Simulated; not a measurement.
## The substitutional impurity Sn_Si in SiC (F-43m) at charge −1

How does the lattice of SiC (F-43m) respond to Sn_Si at charge −1, and which states lie at the filling edge? The model is a cell of 54 host atoms with 1 Si taken out and 1 Sn put in.

Calculated with an electronic-structure code; plane-wave PAW DFT, r2SCAN; relaxation and single points of a defect supercell at fixed charge in a uniform background.

## Step 1: Set-up

The cell holds 54 atoms: 26 Si, 27 C and 1 Sn. Its edges and angles: a = 9.242 Å, b = 9.242 Å, c = 9.242 Å, α = 60.0°, β = 60.0°, γ = 60.0°. It derives from SiC (space group F-43m). Nearest the centre at fractional (0.333, 0.667, 0.667): Sn35 at 0.00 Å, C30 at 1.89 Å, C34 at 1.89 Å, C36 at 1.89 Å, C18 at 1.89 Å, Si25 at 3.08 Å, Si23 at 3.08 Å, Si13 at 3.08 Å. The cell carries charge −1.

Screening for the image-charge correction: ε∞ = 7.06, ε0 = 10.43, computed on the host (DFPT, PBEsol, on the r2SCAN cell), and a cell off the functional's own equilibrium shifts the ionic part.

The cell's shortest repeat is 9.2 Å.

The total moment is held at 1 μB.

## Step 2: Relaxation, r2SCAN

Random displacements of about 0.05 Å break the site symmetry at the start, so that the relaxation can reach a distorted minimum if there is one. Forces are taken on a 2×2×2 shifted mesh. The cell holds 1 electron more than the neutral one, with a uniform background that keeps it neutral on the whole. The electron count is odd, so at least one spin is unpaired; this run locks the moment at 1 μB.

qm1_M1.relax/input.yaml

```yaml
crystal:
  lattice:
    - [0.0, 6.53488873, 6.53488873]
    - [6.53488873, 0.0, 6.53488873]
    - [6.53488873, 6.53488873, 0.0]
  atoms:
    - { symbol: Si, position: [0.0, 0.0, 0.0] }
    - { symbol: C, position: [0.08333333, 0.08333333, 0.08333333] }
    - { symbol: Si, position: [0.0, 0.0, 0.33333333] }
    - { symbol: C, position: [0.08333333, 0.08333333, 0.41666667] }
    - { symbol: Si, position: [0.0, 0.0, 0.66666667] }
    - { symbol: C, position: [0.08333333, 0.08333333, 0.75] }
    - { symbol: Si, position: [0.0, 0.33333333, 0.0] }
    - { symbol: C, position: [0.08333333, 0.41666667, 0.08333333] }
    - { symbol: Si, position: [0.0, 0.33333333, 0.33333333] }
    - { symbol: C, position: [0.08333333, 0.41666667, 0.41666667] }
    - { symbol: Si, position: [0.0, 0.33333333, 0.66666667] }
    - { symbol: C, position: [0.08333333, 0.41666667, 0.75] }
    - { symbol: Si, position: [0.0, 0.66666667, 0.0] }
    - { symbol: C, position: [0.08333333, 0.75, 0.08333333] }
    - { symbol: Si, position: [0.0, 0.66666667, 0.33333333] }
    - { symbol: C, position: [0.08333333, 0.75, 0.41666667] }
    - { symbol: Si, position: [0.0, 0.66666667, 0.66666667] }
    - { symbol: C, position: [0.08333333, 0.75, 0.75] }
    - { symbol: Si, position: [0.33333333, 0.0, 0.0] }
    - { symbol: C, position: [0.41666667, 0.08333333, 0.08333333] }
    - { symbol: Si, position: [0.33333333, 0.0, 0.33333333] }
    - { symbol: C, position: [0.41666667, 0.08333333, 0.41666667] }
    - { symbol: Si, position: [0.33333333, 0.0, 0.66666667] }
    - { symbol: C, position: [0.41666667, 0.08333333, 0.75] }
    - { symbol: Si, position: [0.33333333, 0.33333333, 0.0] }
    - { symbol: C, position: [0.41666667, 0.41666667, 0.08333333] }
    - { symbol: Si, position: [0.33333333, 0.33333333, 0.33333333] }
    - { symbol: C, position: [0.41666667, 0.41666667, 0.41666667] }
    - { symbol: Si, position: [0.33333333, 0.33333333, 0.66666667] }
    - { symbol: C, position: [0.41666667, 0.41666667, 0.75] }
    - { symbol: Si, position: [0.33333333, 0.66666667, 0.0] }
    - { symbol: C, position: [0.41666667, 0.75, 0.08333333] }
    - { symbol: Si, position: [0.33333333, 0.66666667, 0.33333333] }
    - { symbol: C, position: [0.41666667, 0.75, 0.41666667] }
    - { symbol: Sn, position: [0.33333333, 0.66666667, 0.66666667] }
    - { symbol: C, position: [0.41666667, 0.75, 0.75] }
    - { symbol: Si, position: [0.66666667, 0.0, 0.0] }
    - { symbol: C, position: [0.75, 0.08333333, 0.08333333] }
    - { symbol: Si, position: [0.66666667, 0.0, 0.33333333] }
    - { symbol: C, position: [0.75, 0.08333333, 0.41666667] }
    - { symbol: Si, position: [0.66666667, 0.0, 0.66666667] }
    - { symbol: C, position: [0.75, 0.08333333, 0.75] }
    - { symbol: Si, position: [0.66666667, 0.33333333, 0.0] }
    - { symbol: C, position: [0.75, 0.41666667, 0.08333333] }
    - { symbol: Si, position: [0.66666667, 0.33333333, 0.33333333] }
    - { symbol: C, position: [0.75, 0.41666667, 0.41666667] }
    - { symbol: Si, position: [0.66666667, 0.33333333, 0.66666667] }
    - { symbol: C, position: [0.75, 0.41666667, 0.75] }
    - { symbol: Si, position: [0.66666667, 0.66666667, 0.0] }
    - { symbol: C, position: [0.75, 0.75, 0.08333333] }
    - { symbol: Si, position: [0.66666667, 0.66666667, 0.33333333] }
    - { symbol: C, position: [0.75, 0.75, 0.41666667] }
    - { symbol: Si, position: [0.66666667, 0.66666667, 0.66666667] }
    - { symbol: C, position: [0.75, 0.75, 0.75] }
  host:
    repeats: [3, 3, 3]
    atoms:
      - { symbol: Si, position: [0.0, 0.0, 0.0] }
      - { symbol: C, position: [0.25, 0.25, 0.25] }
total_charge: -1
basis:
  ecutwfc: 500
  xc_grid: 2
hamiltonian:
  xc: r2scan
  pseudopotentials: { kind: paw, paw: { folder: soft_1 } }
kpoints:
  mp_grid: { grid: [2, 2, 2], shift: [0.5, 0.5, 0.5] }
magnetization:
  spin_polarized: true
  initial_magnetization: 1
  spin_locking: { lock_magnetization: hard }
scf:
  occupations: { method: fixed }
  max_iter: 80
output:
  forces: true
  charged_corrections:
    epsilon: 7.06
    static_epsilon: 10.43
    defect_position: [0.333333, 0.666667, 0.666667]
relax:
  f_tol: 0.02
  max_steps: 80
  random_displacement: { amplitude: 0.05, seed: 3200 }
checkpoint:
  write: "../qm1_M1.relax.run"
  compress: false
  write_wavefunctions: true
  write_every: 100000
```

Run with:

```console
$ dft run input.yaml --threads 4 --pin off --max-ram 7536MiB --backend cpu --events-out ev --progress --plain --runs-dir out
```

Numbers of over 12 decimals in the logs are rounded to 6 here.

The log of the run:

```text
[... repeated set-up lines and file paths are left out, and long positions are rounded to six places ...]
Warning: This run holds its total moment fixed (magnetization.spin_locking.lock_magnetization: hard) and mixes its density by anderson or broyden (scf.mixing.algorithm, typed or taken by auto). [...]
Engine: dft, aarch64-unknown-linux-gnu
Pseudopotentials: kind: paw
Pseudopotential: Si, paw, valence charge 4, recommended cutoff 500 eV (meta_gga), soft_1/Si.paw
Pseudopotential: C, paw, valence charge 4, recommended cutoff 500 eV (meta_gga), soft_1/C.paw
Pseudopotential: Sn, paw, valence charge 14, recommended cutoff 500 eV (meta_gga), soft_1/Sn.paw
Functional definition: r2SCAN
  parameter k0 = 0.174
  parameter k1 = 0.065
  parameter a1 = 4.9479
  exchange = r2scan_x(k0 = k0, k1 = k1, a1 = a1)
  correlation = r2scan_c
Crystal: 54 atoms, lattice volume = 558.142 Å³
Basis set: ecut = 500 eV, 14163 PW (Γ), exchange–correlation on 144×144×144 points (8 copies of the dense FFT grid, shifted against one another)
Bands: 168, of which v1, the nominal top of the filled ones, is band 114 counted from 1 (113 counted from 0)
Symmetry: 1 space group operations
k-points: 4 of 8 (time reversal used)
Non-local potential: Si, projectors of the file, l = 0: 2, l = 1: 2, l = 2: 1
Non-local potential: C, projectors of the file, l = 0: 2, l = 1: 2, l = 2: 1
Non-local potential: Sn, projectors of the file, l = 0: 2, l = 1: 2, l = 2: 2, l = 3: 1
PAW form: soft (Blöchl's): semilocal exchange-correlation on the pseudo side does not see the compensation charge
PAW frozen core: Si, regenerated for the run's functional (the file was generated under x = pbe(κ = 0.804, μ = 0.219515), c = pbe(β = 0.066725))
PAW frozen core: C, regenerated for the run's functional (the file was generated under x = pbe(κ = 0.804, μ = 0.219515), c = pbe(β = 0.066725))
PAW frozen core: Sn, regenerated for the run's functional (the file was generated under x = pbe(κ = 0.804, μ = 0.219515), c = pbe(β = 0.066725))
PAW one-centre angular grid: Si, 302 points (default); XC on 160 Gauss nodes
PAW one-centre angular grid: C, 302 points (default); XC on 219 of its mesh's 2255 points in the sphere
PAW one-centre angular grid: Sn, 590 points (default); XC on 160 Gauss nodes
Initial density: superposition of atomic densities (chi_scale 0.1, normalization cell)
Starting moments: Σ|m| = 1 μB on 54 of 54 sites
Initial wavefunctions: pseudopotential atomic-orbital guess
Functional: x = r2scan, c = r2scan; τ floored in thin density (d = 2e-4 eV/Å³)
SCF iter   1: F=—  HF=-29482.595566 eV  |F-HF|=—  |Δ(HF+E_count)|=         —  Δρ=7.27e-2 (↑7.15e-2 ↓7.27e-2)  dr2=1.44e2  dr2_τ=3.88e0  dr2_m=4.48e-3  M=1.000 μB ∫|m|=1.000 μB  β_m=1.20  ethr=3.10e-3  ⟨swp⟩=5.0  Hψ=4662  notcnv=0  defer=414
preconditioner: auto → Resta (q_TF=auto, 2.348 Å⁻¹)  ε∞=3.8  [insulator: Δε(μ)=0.110 eV  Ē_g=14.264 eV  n_scr=112 (ndim 8)  ℏωp=23.7 eV  f_vac=0.000  ε∞_Penn≈3.8]
spin=Collinear: Resta preconditioning applied to the charge; magnetization (m = ρ↑ − ρ↓) channel mixes plain (no charge-response kernel on spin).
SCF iter   2: F=—  HF=-29454.365295 eV  |F-HF|=—  |Δ(HF+E_count)|=    2.82e1  Δρ=4.20e-2 (↑4.19e-2 ↓4.20e-2)  dr2=4.70e1  dr2_τ=1.93e-1  dr2_m=7.78e-5  M=1.000 μB ∫|m|=1.017 μB  β_m=1.20  ethr=3.10e-3  ⟨swp⟩=3.0  Hψ=2339  notcnv=0  defer=413  κ⁻¹=1.0e0(r=1)
SCF iter   3: F=—  HF=-29445.351134 eV  |F-HF|=—  |Δ(HF+E_count)|=    9.01e0  Δρ=1.57e-2 (↑1.57e-2 ↓1.57e-2)  dr2=3.81e0  dr2_τ=1.73e-2  dr2_m=4.08e-5  M=1.000 μB ∫|m|=1.049 μB  β_m=1.20  ethr=3.10e-3  ⟨swp⟩=3.0  Hψ=2108  notcnv=0  defer=416  κ⁻¹=6.2e-2(r=2)
SCF iter   4: F=—  HF=-29445.718331 eV  |F-HF|=—  |Δ(HF+E_count)|=   3.67e-1  Δρ=1.04e-2 (↑1.04e-2 ↓1.04e-2)  dr2=1.35e0  dr2_τ=7.44e-3  dr2_m=1.25e-5  M=1.000 μB ∫|m|=1.044 μB  β_m=1.20  ethr=1.68e-3  ⟨swp⟩=2.8  Hψ=2075  notcnv=0  defer=416  κ⁻¹=3.3e-3(r=3)
SCF iter   5: F=—  HF=-29445.950949 eV  |F-HF|=—  |Δ(HF+E_count)|=   2.33e-1  Δρ=1.14e-3 (↑1.14e-3 ↓1.09e-3)  dr2=1.85e-2  dr2_τ=3.86e-4  dr2_m=4.39e-5  M=1.000 μB ∫|m|=1.034 μB  β_m=1.20  ethr=5.95e-4  ⟨swp⟩=3.0  Hψ=1886  notcnv=0  defer=416  κ⁻¹=6.1e-5(r=4)
SCF iter   6: F=—  HF=-29445.952794 eV  |F-HF|=—  |Δ(HF+E_count)|=   1.85e-3  Δρ=6.68e-4 (↑6.45e-4 ↓6.68e-4)  dr2=6.89e-3  dr2_τ=5.36e-5  dr2_m=9.36e-6  M=1.000 μB ∫|m|=1.037 μB  β_m=1.20  ethr=8.17e-6  ⟨swp⟩=2.0  Hψ=1667  notcnv=0  defer=420  κ⁻¹=3.5e-5(r=5)
SCF iter   7: F=—  HF=-29445.953740 eV  |F-HF|=—  |Δ(HF+E_count)|=   9.46e-4  Δρ=2.46e-4 (↑2.38e-4 ↓2.46e-4)  dr2=9.17e-4  dr2_τ=7.10e-6  dr2_m=1.36e-6  M=1.000 μB ∫|m|=1.037 μB  β_m=1.20  ethr=3.04e-6  ⟨swp⟩=2.0  Hψ=2268  notcnv=0  defer=420  κ⁻¹=3.9e-6(r=6)
SCF iter   8: F=—  HF=-29445.953915 eV  |F-HF|=—  |Δ(HF+E_count)|=   1.75e-4  Δρ=1.39e-4 (↑1.30e-4 ↓1.39e-4)  dr2=3.08e-4  dr2_τ=1.45e-6  dr2_m=9.61e-7  M=1.000 μB ∫|m|=1.037 μB  β_m=1.20  ethr=4.04e-7  ⟨swp⟩=1.2  Hψ=1154  notcnv=0  defer=420  κ⁻¹=1.7e-6(r=7)
SCF iter   9: F=—  HF=-29445.954020 eV  |F-HF|=—  |Δ(HF+E_count)|=   1.04e-4  Δρ=2.74e-5 (↑2.68e-5 ↓2.74e-5)  dr2=1.29e-5  dr2_τ=6.60e-8  dr2_m=2.20e-7  M=1.000 μB ∫|m|=1.036 μB  β_m=1.20  ethr=1.36e-7  ⟨swp⟩=2.0  Hψ=1866  notcnv=0  defer=420  κ⁻¹=9.3e-8(r=8)
SCF iter  10: F=—  HF=-29445.954017 eV  |F-HF|=—  |Δ(HF+E_count)|=   2.53e-6  Δρ=1.76e-5 (↑1.76e-5 ↓1.72e-5)  dr2=5.29e-6  dr2_τ=2.66e-8  dr2_m=2.52e-8  M=1.000 μB ∫|m|=1.036 μB  β_m=1.20  ethr=4.41e-9  ⟨swp⟩=4.0  Hψ=3393  notcnv=0  κ⁻¹=6.0e-8(r=8)
SCF iter  11: F=-29445.954015 eV  HF=-29445.954015 eV  |F-HF|=1.71e-7  |Δ(HF+E_count)|=   2.41e-6  Δρ=5.15e-6 (↑4.73e-6 ↓5.15e-6)  dr2=4.00e-7  dr2_τ=2.51e-9  dr2_m=7.01e-9  M=1.000 μB ∫|m|=1.036 μB  ethr=2.33e-9  ⟨swp⟩=4.0  Hψ=3553  notcnv=0
SCF 1 converged in 11 iterations: F = -29445.954015 eV  dr2 = 4.00e-7
  greatest PAW one-centre occupation: 0.991 electrons in one spin orbital (limit 2), on the Sn atom at site 34 (counted from 0), in its partial waves of l = 2
relax step   1: F+E_penalty+E_count = -29445.95401507 eV  Δ(F+E_penalty+E_count) = +0.000e0 eV  max|allowed force component| = 5.257e0 eV/Å  Δτ_max = 0.0000 Å  (11 SCF iters, dr2 threshold 1.00e-5 eV, accepted)
[... the SCF cycles and remarks between the steps are left out from here to the last step ...]
relax step   2: F+E_penalty+E_count = -29449.68120619 eV  Δ(F+E_penalty+E_count) = -3.727e0 eV  max|allowed force component| = 1.228e0 eV/Å  Δτ_max = 0.1832 Å  (8 SCF iters, dr2 threshold 1.00e-4 eV, accepted)
relax step   3: F+E_penalty+E_count = -29450.26659370 eV  Δ(F+E_penalty+E_count) = -5.854e-1 eV  max|allowed force component| = 1.673e-1 eV/Å  Δτ_max = 0.0438 Å  (6 SCF iters, dr2 threshold 9.43e-5 eV, accepted)
relax step   4: F+E_penalty+E_count = -29450.27240464 eV  Δ(F+E_penalty+E_count) = -5.811e-3 eV  max|allowed force component| = 4.928e-2 eV/Å  Δτ_max = 0.0063 Å  (7 SCF iters, dr2 threshold 1.75e-6 eV, accepted)
SCF iter   1: F=—  HF=-29450.273100 eV  |F-HF|=—  |Δ(HF+E_count)|=         —  Δρ=8.80e-5 (↑8.57e-5 ↓8.80e-5)  dr2=1.72e-4  dr2_τ=3.73e-5  dr2_m=4.96e-7  M=1.000 μB ∫|m|=1.035 μB  β_m=1.20  ethr=1.19e-6  ⟨swp⟩=5.0  Hψ=2632  notcnv=0  defer=419
SCF iter   2: F=—  HF=-29450.273112 eV  |F-HF|=—  |Δ(HF+E_count)|=   1.24e-5  Δρ=6.37e-5 (↑6.35e-5 ↓6.37e-5)  dr2=9.24e-5  dr2_τ=1.19e-7  dr2_m=2.50e-8  M=1.000 μB ∫|m|=1.035 μB  β_m=1.20  ethr=7.57e-8  ⟨swp⟩=2.2  Hψ=1960  notcnv=0  defer=419  κ⁻¹=1.0e0(r=1)
SCF iter   3: F=—  HF=-29450.272877 eV  |F-HF|=—  |Δ(HF+E_count)|=   2.35e-4  Δρ=2.54e-5 (↑2.53e-5 ↓2.54e-5)  dr2=1.25e-5  dr2_τ=4.88e-8  dr2_m=7.09e-9  M=1.000 μB ∫|m|=1.035 μB  β_m=1.20  ethr=4.07e-8  ⟨swp⟩=2.4  Hψ=1660  notcnv=0  defer=386  κ⁻¹=3.2e-1(r=2)
SCF iter   4: F=—  HF=-29450.272877 eV  |F-HF|=—  |Δ(HF+E_count)|=   5.91e-8  Δρ=1.13e-5 (↑1.13e-5 ↓1.13e-5)  dr2=2.27e-6  dr2_τ=9.53e-9  dr2_m=2.19e-9  M=1.000 μB ∫|m|=1.035 μB  β_m=1.20  ethr=5.49e-9  ⟨swp⟩=2.4  Hψ=1682  notcnv=0  defer=386  κ⁻¹=8.6e-3(r=3)
SCF iter   5: F=—  HF=-29450.272878 eV  |F-HF|=—  |Δ(HF+E_count)|=   4.54e-7  Δρ=3.93e-6 (↑3.71e-6 ↓3.93e-6)  dr2=1.97e-7  dr2_τ=1.12e-9  dr2_m=1.37e-9  M=1.000 μB ∫|m|=1.035 μB  β_m=1.20  ethr=9.99e-10  ⟨swp⟩=2.0  Hψ=1715  notcnv=0  defer=386  κ⁻¹=5.3e-4(r=4)
SCF iter   6: F=-29450.272878 eV  HF=-29450.272878 eV  |F-HF|=2.07e-8  |Δ(HF+E_count)|=   6.75e-8  Δρ=2.14e-6 (↑2.14e-6 ↓2.10e-6)  dr2=6.30e-8  dr2_τ=3.01e-10  dr2_m=2.02e-10  M=1.000 μB ∫|m|=1.035 μB  ethr=4.41e-11  ⟨swp⟩=4.0  Hψ=3755  notcnv=0
SCF 5 converged in 6 iterations: F = -29450.272878 eV  dr2 = 6.30e-8
relax step   5: F+E_penalty+E_count = -29450.27287766 eV  Δ(F+E_penalty+E_count) = -4.730e-4 eV  max|allowed force component| = 6.485e-3 eV/Å  Δτ_max = 0.0026 Å  (6 SCF iters, accepted)
NSCF: frozen V_eff on 4 k-points
the band table was solved once a step of the walk had ended and its energy, with any forces and stress, was formed, with the checks that follow a solve (7836 applications of the Hamiltonian). They found nothing against the state; [...]
iter 1 solved again at ethr=2.78e-11 eV; its pass at ethr=3.10e-3 eV (dr2=6.30e-8 eV) is discarded
SCF iter   1: F=—  HF=-29450.272878 eV  |F-HF|=—  |Δ(HF+E_count)|=         —  Δρ=2.14e-6 (↑2.14e-6 ↓2.10e-6)  dr2=6.30e-8  dr2_τ=3.01e-10  dr2_m=2.02e-10  M=1.000 μB ∫|m|=1.035 μB  β_m=1.20  ethr=2.78e-11  ⟨swp⟩=1.0  Hψ=3760  notcnv=0
SCF iter   2: F=-29450.272878 eV  HF=-29450.272878 eV  |F-HF|=1.60e-8  |Δ(HF+E_count)|=   1.04e-8  Δρ=1.56e-6 (↑1.56e-6 ↓1.56e-6)  dr2=3.36e-8  dr2_τ=1.71e-10  dr2_m=5.16e-12  M=1.000 μB ∫|m|=1.035 μB  ethr=2.78e-11  ⟨swp⟩=3.0  Hψ=2786  notcnv=0
SCF 6 converged in 2 iterations: F = -29450.272878 eV  dr2 = 3.36e-8
NSCF: frozen V_eff on 4 k-points
the band table was solved once a step of the walk had ended and its energy, with any forces and stress, was formed, with the checks that follow a solve (4972 applications of the Hamiltonian). They found nothing against the state; [...]
SCF converged after 2 iterations
Stability not checked: this state was not tested for a lower state beside it, because the mixer in use, unlike msr1, does not test its closes by its own steps (another_mixer; see scf.mixing.algorithm and scf.lower_state_search)
Magnetization: 1.0000 μB (114.0000 up, 113.0000 down)
Absolute magnetization: 1.0397 μB (∫|ρ↑−ρ↓|, with the PAW one-centre terms)
Spin contamination: 0.0009 ħ² per cell (⟨S²⟩ above its minimum at these occupations)
Per-site moments (μB) at R_I (Å): [(0.00483533, 0.777852), (0.00172088, 0.777500), (0.00478643, 0.777572), [... 51 left out ...]
Free energy (F): -29450.272878 eV
Harris-Foulkes:  -29450.272878 eV  (|F-HF|=1.60e-8)
Internal energy: -29450.272878 eV  (E = F + TS)
E sigma→0 (E₀):  -29450.272878 eV
Fermi energy:    12.169248 (↑ 12.397898, ↓ 9.660092) eV
--- Per-component energies (eV) ---
  E_band       = 650.284183
  E_kinetic    = 3772.599533
  E_local      = -3913.943804  (includes V_loc(G=0)·N_el)
  E_nonlocal   = 1318.721647
  E_hartree    = 1574.302136
  E_xc         = -2817.181230
  E_vxc        = -3237.201763  (∫ρ·V_xc dr)
  E_paw        = -20618.832193  (= ΣΔE_a)
  E_vpaw       = -590.842971  (= ΣTr[D̂ρ^β])
  E_aug_tail   = 0.000483  (compensation charges beyond the density's cutoff)
  E_vtau       = 152.346426  (kinetic-family band-sum trace: ∫τ·v_τ [+ j·A + Jᵃ·Aᵃ] dr)
  E_ewald      = -8764.018616
  E_core_change = -1.920834  (= ΣΔE_core)
  E_smearing   = -0.000000  (= −TS)
  E_closure    = -0.000000  (closes the sum)
  E_deformation_potential = -18.420381  (in the stress; not in F)
  Σ components = -29450.272878   (vs F -29450.272878, Δ=0.00e0)
--- Forces (eV/Å), atoms counted from 1 ---
  atom   1  Si     0.00079682     0.00074098     0.00016144
  atom   2  C     -0.00435623     0.00251536    -0.00144367
  [... 2 atoms left out ...]
  atom   5  Si     0.00033717     0.00127244     0.00293037
  [... 7 atoms left out ...]
  atom  13  Si     0.00196880     0.00257503     0.00162199
  [... 4 atoms left out ...]
  atom  18  C     -0.00221280    -0.00033821    -0.00113630
  [... 4 atoms left out ...]
  atom  23  Si     0.00025333    -0.00334136     0.00444694
  [... 6 atoms left out ...]
  atom  30  C     -0.00143315     0.00236425    -0.00461308
  atom  31  Si     0.00208059     0.00222299    -0.00177808
  [... 2 atoms left out ...]
  atom  34  C      0.00253001    -0.00074289    -0.00279495
  atom  35  Sn     0.00238934     0.00132733     0.00299128
  atom  36  C     -0.00647794    -0.00421892    -0.00477702
  [... 16 atoms left out ...]
  atom  53  Si     0.00013703     0.00092813    -0.00030685
  [... 1 atom left out ...]
  max |Σ_I F_I| component: 3.17e-3 eV/Å
--- Charged-cell corrections in eV (Makov–Payne, q = -1.000 e, ε = 10.430) ---
  F (periodic)     = -29450.272878  (uncorrected; the corrections below are reported, never added to it)
  E_corr1          = +0.242156  (monopole, q²α_M/2εL)
  F Makov-Payne    = -29450.030721  (F + E_corr1; no measured alignment; for a localised charge, not one spread in a band: unchecked)
  no potential alignment in this run, which stands beside a crystal: run the host's input off dft write-host-input, and read the two finished runs by dft place-levels (neither reads a slab, a wire or a sheet, whose cell leaves a vacuum)
--- Band table (eV; the first three rows and the last of 8) ---
  k-point 0 ↑: bands = ["-11.5484", "-11.5483", "-11.5463", "-11.3532", [... 160 left out ...] "18.2731", "18.5847", "18.7490", "18.7492"]
  k-point 1 ↑: bands = ["-11.5484", "-11.5483", "-11.5463", "-11.3532", [... 160 left out ...] "18.2940", "18.2991", "18.5256", "18.5984"]
  [... further k-points left out ...]
--- Relaxed structure (5 steps of the walk, 5 accepted, 0 SCFs on fresh bases) ---
  F+E_penalty+E_count = -29450.27287766 eV   max|allowed force component| = 6.485e-3 eV/Å
  atoms:
    - { symbol: Si, position: [-0.000184, 0.001264, -0.001014] }
    - { symbol: C, position: [0.083310, 0.084582, 0.082281] }
    [... 2 atoms left out ...]
    - { symbol: Si, position: [-0.004171, 0.004032, 0.666332] }
    [... 7 atoms left out ...]
    - { symbol: Si, position: [-0.004170, 0.668613, 0.001733] }
    [... 4 atoms left out ...]
    - { symbol: C, position: [0.058511, 0.759535, 0.757235] }
    [... 4 atoms left out ...]
    - { symbol: Si, position: [0.333649, 0.004046, 0.666294] }
    [... 6 atoms left out ...]
    - { symbol: C, position: [0.424623, 0.393447, 0.757218] }
    - { symbol: Si, position: [0.333659, 0.668568, 0.001757] }
    [... 2 atoms left out ...]
    - { symbol: C, position: [0.424632, 0.759532, 0.391108] }
    - { symbol: Sn, position: [0.332960, 0.667879, 0.665566] }
    - { symbol: C, position: [0.424566, 0.759476, 0.757181] }
    [... 16 atoms left out ...]
    - { symbol: Si, position: [0.669158, 0.668568, 0.666270] }
    [... 1 atom left out ...]
```

The job ended after 5.1 min (4 threads of Arm Neoverse V1, shared host; peak memory 3.4 GiB).

Relaxation path:

| step | energy less that of the first step (eV) | largest force component (eV/Å) |
| --- | --- | --- |
| 1 | 0.0000 | 5.2573 |
| 2 | -3.7272 | 1.2282 |
| 3 | -4.3126 | 0.1673 |
| 4 | -4.3184 | 0.0493 |
| 5 | -4.3189 | 0.0065 |

The atoms that moved most (Å, from the sites as typed, ahead of the random displacement, the mean shift of all atoms taken out):

| atom | dx | dy | dz | length |
| --- | --- | --- | --- | --- |
| C34 | -0.107 | -0.107 | 0.108 | 0.185 |
| C18 | 0.107 | -0.107 | -0.107 | 0.185 |
| C30 | -0.107 | 0.107 | -0.106 | 0.185 |
| C36 | 0.107 | 0.107 | 0.107 | 0.185 |
| Si53 | 0.008 | 0.022 | 0.022 | 0.032 |
| Si23 | 0.022 | 0.008 | 0.022 | 0.032 |
| Si31 | 0.022 | 0.022 | 0.008 | 0.032 |
| Si21 | -0.008 | -0.021 | 0.022 | 0.032 |

The largest force component ends at 0.0065 eV/Å, within the tolerance of 0.02 eV/Å. The energy fell by 4.32 eV, counted from the randomly displaced start.

Neighbours of Sn35 at the end:

| atom | distance (Å) |
| --- | --- |
| C30 | 2.071 |
| C18 | 2.071 |
| C34 | 2.071 |
| C36 | 2.074 |
| Si33 | 3.108 |
| Si17 | 3.108 |
| Si29 | 3.108 |
| Si51 | 3.111 |
| Si21 | 3.111 |
| Si5 | 3.111 |
| Si13 | 3.111 |
| Si47 | 3.111 |
| Si25 | 3.111 |
| Si23 | 3.113 |
| Si31 | 3.113 |
| Si53 | 3.114 |

[end of part 1 of 2]

[Logs are printed without paths, hosts, clocks, repeated set-up lines and the standing remarks that a program may print on its own settings, such as how far it seeks lower states.]

[Hosts, paths, dates, database ids (printed as entryN), source tags and the programs' standing remarks are cut or masked in the printed files.]

[A defect's name tells the site on which it was built; relaxed atoms can leave that site.]

[For some hosts the program warned that the k-mesh of the response run may be too coarse for force constants and the static dielectric constant; such warnings are not shown here.]
